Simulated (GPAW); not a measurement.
Consider Ni3S2 (R3m).

```xyz
5
Lattice="1.6972 0.9799 6.9071 -1.6972 0.9799 6.9071 0.0000 -1.9598 6.9071" Properties=species:S:1:pos:R:3 pbc="T T T"
Ni    0.0000    0.0000   10.1531
Ni    0.0000    0.0000    0.1913
Ni    0.0000    0.0000   18.5438
S     0.0000    0.0000    2.3380
S     0.0000    0.0000   12.8066
```

Absorber: atom 5, with 3 Ni at 2.28 Å, 3 Ni at 2.30 Å and 1 Ni at 2.65 Å (7-fold, site symmetry 3m). Method: GPAW, LDA, excited-electron core hole (neutral cell), 15-atom cell with 5.9 Å between holes, 4×4×3 k points, dipole transitions, Gaussian full width 0.9 eV up to 4 eV, rising linearly to 3.5 eV at 25 eV.

What does the S K edge look like?

Main maxima up to 24 eV above the zero (height): 0.4 eV (1.73), 2.3 eV (0.91), 6.2 eV (2.25) and 16.4 eV (1.00). A K edge sees empty p states; the first features are S p mixed into the empty d states of the Ni neighbours, and the broad ones above probably into the cations' higher empty bands. The total-energy difference is 2458.12 eV. The functional leaves an error in such absolute values: in the free atom LDA prices this hole 9.1 eV below PBE (computed apart), and PBE is itself good to a few eV.

The S K spectrum (energy from the lowest empty level; intensity scaled to a mean of 1 over the first 20 eV; polarised curves are means over the symmetry-equivalent atoms):

```csv
E (eV),isotropic,ε ⊥ c,ε ∥ c
-2.0,0.00,0.00,0.00
-1.5,0.00,0.00,0.00
-1.0,0.01,0.02,0.01
-0.5,0.27,0.35,0.12
0.0,1.25,1.60,0.54
0.5,1.71,2.19,0.74
1.0,1.04,1.33,0.46
1.5,0.53,0.44,0.69
2.0,0.77,0.17,1.96
2.5,0.87,0.21,2.18
3.0,0.54,0.23,1.17
3.5,0.49,0.20,1.07
4.0,0.67,0.26,1.50
4.5,0.96,0.58,1.72
5.0,1.16,1.04,1.41
5.5,1.66,1.81,1.34
6.0,2.21,2.57,1.48
6.5,2.12,2.48,1.40
7.0,1.78,2.04,1.26
7.5,1.52,1.70,1.14
8.0,1.32,1.46,1.04
8.5,1.15,1.27,0.92
9.0,0.96,1.07,0.74
9.5,0.82,0.94,0.57
10.0,0.79,0.92,0.53
10.5,0.81,0.93,0.58
11.0,0.80,0.88,0.64
11.5,0.77,0.82,0.69
12.0,0.78,0.80,0.75
12.5,0.80,0.78,0.82
13.0,0.79,0.75,0.88
13.5,0.78,0.70,0.92
14.0,0.78,0.69,0.95
14.5,0.81,0.73,0.96
15.0,0.87,0.83,0.95
15.5,0.94,0.95,0.92
16.0,0.99,1.04,0.88
16.5,1.00,1.08,0.84
17.0,0.97,1.05,0.81
17.5,0.91,0.98,0.77
18.0,0.84,0.89,0.72
18.5,0.77,0.82,0.68
19.0,0.73,0.77,0.66
19.5,0.72,0.74,0.66
20.0,0.72,0.73,0.68
20.5,0.72,0.73,0.71
21.0,0.73,0.73,0.73
21.5,0.73,0.73,0.74
22.0,0.72,0.71,0.74
22.5,0.71,0.69,0.74
23.0,0.69,0.66,0.75
23.5,0.69,0.64,0.78
24.0,0.69,0.62,0.83
24.5,0.70,0.61,0.88
25.0,0.72,0.61,0.93
25.5,0.74,0.63,0.97
26.0,0.76,0.64,1.01
26.5,0.78,0.66,1.04
27.0,0.80,0.67,1.05
27.5,0.80,0.67,1.04
28.0,0.79,0.67,1.02
28.5,0.76,0.66,0.96
29.0,0.72,0.64,0.89
29.5,0.68,0.62,0.80
30.0,0.64,0.60,0.72
30.5,0.60,0.58,0.65
31.0,0.58,0.57,0.60
31.5,0.57,0.56,0.59
32.0,0.58,0.58,0.60
```

The hole lies in one spin channel, while the script sums the empty states of both and takes the lower zero; where the two channels are split, this blurs and shifts the curve. The unit cell's mesh shows no gap over 0.35 eV. That is right for a metallic compound; for a small-gap or correlated insulator it would be the fault of the functional or of the assumed magnetic order, and the hole would be screened too well. The crystal has 2 inequivalent S sites and not all are shown here, while a measurement adds them all. The starting moments shrank to 0.00 μB or less, so this is hardly a magnetic state. The holes are only 5.9 Å apart, so the shape is probably not converged with cell size; no larger cell was run here. The mesh is coarse (0.32 Å⁻¹ between points), so small maxima may be mesh ripples. The structure is a computed Materials Project entry and may be a hypothetical form.

Measured cost of the runs behind these results (GPAW, LDA, spin-polarised, Ni3S2, cutoff 430 eV), all on 4 MPI ranks of Intel Xeon Platinum 8375C at 2.90GHz (Ice Lake), shared host:

| run | atoms | k-mesh | spectrum's k-mesh | empty bands | core hole | wall time |
| --- | --- | --- | --- | --- | --- | --- |
| SCF | 5 | 8×8×8 | – | – | – | 4.4 min |
| core-level spectrum | 15 | 3×3×3 | 4×4×3 | 171 | XCH | 6 min |

[Banner, clock and machine lines of the logs are left out without a mark of their own.]

[Logs are printed without paths, hosts, clocks, repeated set-up lines and the standing remarks that a program may print on its own settings, such as how far it seeks lower states.]

[Hosts, paths, dates, database ids (printed as entryN), source tags and the programs' standing remarks are cut or masked in the printed files.]

[Lists of maxima count a maximum above −3 eV only where it reaches 4 % of the highest in the window and stands out from its surroundings by 2 % of it (1.5 % where it reaches 55 %); shoulders and weaker maxima are passed over, and of the rest the first, up to two pre-edge ones and the few strongest are named.]
